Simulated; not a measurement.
# LiTaF6 (R-3): F_i (6-fold void), q = −1, part 2 of 2

Wanted: the geometry of F_i (6-fold void) at charge −1 in LiTaF6 (R-3), and the states that it brings. We take a cell of 64 host atoms with 1 F put in.

Plane-wave PAW DFT, LDA; relaxation and single points of a defect supercell at fixed charge in a uniform background.

So far: The structure; Relaxation, LDA.

## Step 3: Levels and charges at this geometry

Level of this step: plane-wave PAW DFT, LDA; single point of a charged defect supercell on the structure relaxed with LDA.

Defect states can disperse in a cell of this size, so the energy is taken again at a 2×2×2 shifted mesh, on the relaxed structure. This run also reports how far each state near the gap is spread.

The sampling is now a 2×2×2 shifted mesh.

qm1.point/input.yaml

```yaml
crystal:
  checkpoint: "../qm1.relax.run"
  host: checkpoint
total_charge: -1
basis:
  ecutwfc: 420
  xc_grid: 2
hamiltonian:
  xc: lda
kpoints:
  mp_grid: { grid: [2, 2, 2], shift: [0.5, 0.5, 0.5] }
scf:
  occupations: { method: fermi_dirac, width: 0.01 }
  max_iter: 60
output:
  forces: true
  eigenvalues: true
  charged_corrections:
    epsilon: 2.33
    static_epsilon: [6.24, 6.24, 6.42]
    defect_position: [0.403011, 0.403011, 0.403011]
  eigenstates: { localisation: true }
  populations: true
  band_densities: [{ bands: [v1, v1] }, { bands: [c1, c1] }]
  write_density: true
  write_potential: true
  volumetric_format: npy
  elf: true
checkpoint:
  write: "../qm1.point.run"
  compress: false
  write_wavefunctions: false
  write_every: 100000
```

Run with:

```sh
$ dft run input.yaml --threads 4 --pin off --max-ram 6594MiB --backend cpu --events-out ev --progress --plain --runs-dir out
```

Numbers of over 12 decimals in the logs are rounded to 6 here.

The program printed:

```text
[...]
crystal.checkpoint: the structure is that of <dir>, a `relax` run, at its step 9: its result, under lda at a charge of -1 e; 65 atoms read, 0 with a starting moment; no density is read with it (checkpoint.read); crystal.structure_sha256 for this input is
[...]
Crystal: 65 atoms, lattice volume = 779.824 Å³
Basis set: ecut = 420 eV, 15251 PW (Γ), exchange–correlation on 144×144×144 points (8 copies of the dense FFT grid, shifted against one another)
Bands: 301, of which v1, the nominal top of the filled ones, is band 236 counted from 1 (235 counted from 0)
Symmetry: 1 space group operations
[...]
k-points: 4 of 8 (time reversal used)
[...]
SCF iter   1: F=—  HF=-118036.235554 eV  |F-HF|=—  |Δ(HF+E_count)|=         —  Δρ=2.68e-2  dr2=4.02e0  ethr=1.77e-3  ⟨swp⟩=6.2  Hψ=4280  notcnv=0  defer=114
[...]
SCF iter  10: F=-118035.114114 eV  HF=-118035.114114 eV  |F-HF|=4.28e-9  |Δ(HF+E_count)|=   1.27e-8  Δρ=1.28e-6  dr2=1.65e-8  ethr=2.12e-11  ⟨swp⟩=16.2  Hψ=8347  notcnv=0
SCF 1 converged in 10 iterations: F = -118035.114114 eV  dr2 = 1.65e-8
[...]
SCF converged after 10 iterations
Free energy (F): -118035.114114 eV
[...]
Internal energy: -118035.114114 eV  (E = F + TS)
E sigma→0 (E₀):  -118035.114114 eV
Fermi energy:    4.732422 eV
[...]
--- Forces (eV/Å), atoms counted from 1 ---
  atom   1  Li    -0.00007062     0.00004103     0.00073844
  atom   2  Ta    -0.00004113     0.00020616    -0.00008765
  [... 10 atoms left out ...]
  atom  13  F      0.00035831    -0.00197585    -0.00018108
  atom  14  F      0.00138959    -0.00364622    -0.00288130
  [... 2 atoms left out ...]
  atom  17  Li    -0.00099544    -0.00025977     0.00028947
  [... 1 atom left out ...]
  atom  19  F     -0.00007311    -0.00057236    -0.00052748
  [... 3 atoms left out ...]
  atom  23  F     -0.00359678     0.00061279    -0.00347498
  [... 9 atoms left out ...]
  atom  33  Li    -0.00118315     0.00045104     0.00111633
  [... 2 atoms left out ...]
  atom  36  F      0.00132568     0.00060889     0.00064958
  [... 3 atoms left out ...]
  atom  40  F      0.00407650     0.00381438    -0.00378548
  [... 17 atoms left out ...]
  atom  58  Ta    -0.00012721    -0.00037648     0.00177284
  [... 6 atoms left out ...]
  atom  65  F      0.00126492     0.00138632     0.00117570
  max |Σ_I F_I| component: 5.22e-6 eV/Å
--- Charged-cell corrections in eV (Makov–Payne, q = -1.000 e, ε = 2.330 of the electrons, [6.240, 6.240, 6.420] with the ions) ---
[...]
E_corr1          = +0.968640  (monopole, q²α_M/2εL)
  F Makov-Payne    = n/a  (the rows are of the electrons' constant alone; dft place-levels tells what screens the charge)
[...]
--- Band table (eV) ---
[...]
[... further k-points left out ...]
--- Löwdin populations: 65 sites ---
  site symbol       q [e]
     0     Li      2.2743
     1     Ta     10.9856
  [... 10 atoms left out ...]
    12      F      7.4805
    13      F      7.4039
  [... 2 atoms left out ...]
    16     Li      2.2785
  [... 1 atom left out ...]
    18      F      7.4805
  [... 3 atoms left out ...]
    22      F      7.4036
  [... 9 atoms left out ...]
    32     Li      2.2783
  [... 2 atoms left out ...]
    35      F      7.4803
  [... 3 atoms left out ...]
    39      F      7.4044
  [... 17 atoms left out ...]
    57     Ta     10.9822
  [... 6 atoms left out ...]
    64      F      7.4269
  spilling = 0.003991 (of n_electrons = 472.000000)
--- Band densities, each state counted as filled ---
  window                                       electrons  max residual (eV)  cut levels
  bands: [v1, v1]                               2.000000             1.4e-9           0
  bands: [c1, c1]                               2.000000             5.3e-5           0
```

Elapsed: 70 s, on 4 threads of Arm Neoverse V2, shared host; peak memory 4.1 GiB; 4.6 min of CPU time.

In the SCF lines HF is the Harris–Foulkes energy and dr2 the Hartree energy of the density residual, in eV; the loop may stop once dr2 is under the threshold and the program's other checks hold. Hψ counts applications of the Hamiltonian.

Under LDA at a 2×2×2 shifted mesh the largest force component on this structure is 0.01 eV/Å.

From eigenstates.tsv, first k-point; energies on the run's zero. The participation number counts the atoms that a state is spread over, of 65; bands count from 0.

| spin | band | energy (eV) | occupation | participation | largest share on | share |
| --- | --- | --- | --- | --- | --- | --- |
| both | 230 | 1.503 | 2.00 | 7.1 | F65 | 0.19 |
| both | 231 | 1.764 | 2.00 | 4.0 | F31 | 0.39 |
| both | 232 | 1.775 | 2.00 | 4.5 | F46 | 0.38 |
| both | 233 | 1.804 | 2.00 | 4.8 | F46 | 0.30 |
| both | 234 | 2.261 | 2.00 | 3.5 | F65 | 0.45 |
| both | 235 | 2.274 | 2.00 | 3.5 | F65 | 0.45 |
| both | 236 | 7.174 | 0.00 | 9.9 | Ta18 | 0.18 |
| both | 237 | 7.218 | 0.00 | 14.9 | Ta42 | 0.14 |
| both | 238 | 7.224 | 0.00 | 15.0 | Ta26 | 0.13 |
| both | 239 | 7.239 | 0.00 | 10.0 | Ta26 | 0.18 |
| both | 240 | 7.280 | 0.00 | 15.0 | Ta34 | 0.14 |

Under LDA at the first k-point of a 2×2×2 shifted mesh, the highest filled state is spread over 3 of 65 atoms, and the lowest empty one, 4.90 eV above it, is spread over 10 of 65 atoms.

Löwdin populations of the atoms near the centre, and their excess over far atoms of the same element, which can also hold differences between inequivalent host sites (the log counts sites from 0):

| atom | distance from the centre (Å) | electrons | excess |
| --- | --- | --- | --- |
| F65 | 0.44 | 7.427 | 0.005 |
| F40 | 2.26 | 7.404 | -0.017 |
| F23 | 2.27 | 7.404 | -0.018 |
| F14 | 2.29 | 7.404 | -0.018 |
| Ta58 | 2.34 | 10.982 | 0.005 |
| F36 | 2.61 | 7.480 | 0.059 |
| F13 | 2.63 | 7.481 | 0.059 |
| F19 | 2.64 | 7.481 | 0.059 |

Smooth density of the highest filled band in the ac plane at fractional y = 0.403, through the centre, with atoms of F within 0.45 Å of it.

Ten steps, logarithmic in the rise over the least value, from '_' (0.0 Å⁻³) to '@' (1.5 Å⁻³), each cell a mean:
```
____________________________________________________________
____________________________________________________________
____________________________________________________________
____________________________________________________________
____________________________________________________________
____________________________________________________________
____________________________________________________________
________________________..__________________________________
____________________________________________________________
________________________________________..__________________
______________________________________..--::________________
______________________::::..____________::::________________
______________________==%%##--..____________________________
______________________::@@@@**::____________________________
________________________::**++::______..____________________
____________________________..________::--..________________
______________________________________..--::________________
____________________________________________________________
____________________________________________________________
____________________________________________________________
____________________________________________________________
____________________________________________________________
____________________________________________________________
____________________________________________________________
```
Columns run along a (10.6 Å), rows up along c (10.6 Å). Atoms in or near the plane, at fractional coordinates: F at (0.12, 0.32), F at (0.19, 0.06), F at (0.12, 0.81), F at (0.17, 0.59), F at (0.67, 0.30), F at (0.67, 0.07), F at (0.63, 0.82), F at (0.67, 0.56), F at (0.42, 0.42).

Smooth density of the lowest empty band in the ac plane at fractional y = 0.403, through the centre, with atoms of F within 0.45 Å of it.

Ten steps, logarithmic in the rise over the least value, from '0' (0.00 Å⁻³) to '9' (0.12 Å⁻³), each cell a mean:
```
145453232100001355300000000000
012344200000000122100000000000
000112110000000000000000000000
012353100000000001330000000000
012345300000000000220000000000
001111210000000000000000000000
000000000000000000000000000000
100000000000000000000000000122
420110000000000000000000000234
431121000000000000000000000024
432001000000000000000000000002
666410000000000000000000000013
456531000000000000000000000002
122221000000000000000000000000
000110000000000000000000000000
002452000000000000000000000000
001233100000000000000000000000
000000000000000000000000000000
000000000000000000000000000001
320000000000012100000000000013
663011000000123320000000001215
896233100000013552012100001224
898425641000012664104410000232
587424763100012576301210000010
```
Columns run along a (10.6 Å), rows up along c (10.6 Å). Atoms in or near the plane, at fractional coordinates: F at (0.12, 0.32), F at (0.19, 0.06), F at (0.12, 0.81), F at (0.17, 0.59), F at (0.67, 0.30), F at (0.67, 0.07), F at (0.63, 0.82), F at (0.67, 0.56), F at (0.42, 0.42).

Valence density in the ac plane at fractional y = 0.403, through the centre, with atoms of F within 0.45 Å of it. It is the smooth field of the valence electrons, not physical close to the nuclei.

Ten steps, logarithmic in the rise over the least value, from '_' (0 e/Å³) to '@' (10 e/Å³), each cell a mean:
```
::====----==++==--..______....::------::--==--::________....
..------::::::::..____________..--==--::........____________
..--++**++--..________________..--++****--..________________
__--**%%%%**--..________________--**%%@@**--..______________
__..==##@@%%++::________________..--##%%%%++::______________
____..--++**==::..________________..--++**==::..____________
______..::::::..............________....::::....______....__
....::::....______..::----::..............____....::::......
::--==++++--..____..::--====--::::--++++--..__..::--====--::
====++##%%##==..____..::--======--==##%%##==::__..--++++++==
**++++**%%%%**--......::::==++**++==**@@@@##==..__..--==++++
++++++==++**++--..::--========****++==**%%##++::____..::--==
::====--::--::::..::==##%%##====++==----====--::________....
::--====--....____..--##@@@@##==--------::::....____________
..--**##**--..______..==##%%##==::--==++++--..______________
__--**%%@@##--..______..--==++--::::++##%%##==..____________
__..--##%%%%++::__________..........--**%%%%**--..__________
____..--++++==::..__________________..--++****--..__________
________..::::....__..________________..::----::..__________
............______..::::::....__....::......................
::::::--==--..____..--====--::..::--++++==::____..::------::
==----++####++::__..::==++++==----==##@@%%**::____::========
++++==++%%@@%%++::__..--==++++++++==**%%@@%%++::__..::====++
++++++==++%%%%**--..__..::----==++====++####++::____..::--==
```
Columns run along a (10.6 Å), rows up along c (10.6 Å). Atoms in or near the plane, at fractional coordinates: F at (0.12, 0.32), F at (0.19, 0.06), F at (0.12, 0.81), F at (0.17, 0.59), F at (0.67, 0.30), F at (0.67, 0.07), F at (0.63, 0.82), F at (0.67, 0.56), F at (0.42, 0.42).

From the caveats of place-levels on the LDA run of this state at a 2×2×2 shifted mesh, each cut to its opening words:

- charge −1: how wide its charge is, is not read beside other atoms or cores, and a band state would take no correction
- charge −1: its alignment with the host at atomic sites is doubtful: the mean over the far sites moves by -0.0613 eV from their farther parts to their nearer, more than [...]

## Step 4: What came out

| Property | Result |
| --- | --- |
| charge | −1 |
| total moment | none, the run has no spin polarisation |
| energy gained in the first finished relaxation of this state as set up | 4.82 eV, from the start as set up |
| largest displacement from the places given at the start | 0.49 Å |
| neighbours of F65 | Ta 1.90, F 2.33, F 2.34, F 2.34, F 2.47, F 2.48, F 2.49 Å |
| correction by place-levels, image charge and alignment (LDA) | 0.20 eV |
| highest filled state at the first k-point | spread over 3 of 65 atoms |
| lowest empty state at the first k-point | 4.90 eV above it, spread over 10 of 65 atoms |

In words: At charge −1 the cell relaxes by 4.82 eV from its start (a figure that depends in part on that start) in its first finished relaxation; after the last one (LDA) atoms stand up to 0.49 Å from the places given at the start; at the first k-point the highest filled state is spread over 3 of 65 atoms and the lowest empty one lies 4.90 eV above it. place-levels (LDA) holds charge −1 at 0 μB, and puts (0/−1) at 1.83 eV above the valence top, with a gap of 6.56 eV. The energy fell by 4.820 eV from the randomly displaced start; against the sites as typed, F19 ends farthest off, by 0.49 Å, once the mean shift is taken out. Limits: LDA makes the gap too small and tends to spread out bound carriers; spin–orbit coupling, which can matter with heavy atoms, is left out.

[Logs are printed without paths, hosts, clocks, repeated set-up lines and the standing remarks that a program may print on its own settings, such as how far it seeks lower states.]

[Hosts, paths, dates, database ids (printed as entryN), source tags and the programs' standing remarks are cut or masked in the printed files.]

[A defect's name tells the site on which it was built; relaxed atoms can leave that site.]

[For some hosts the program warned that the k-mesh of the response run may be too coarse for force constants and the static dielectric constant; such warnings are not shown here.]
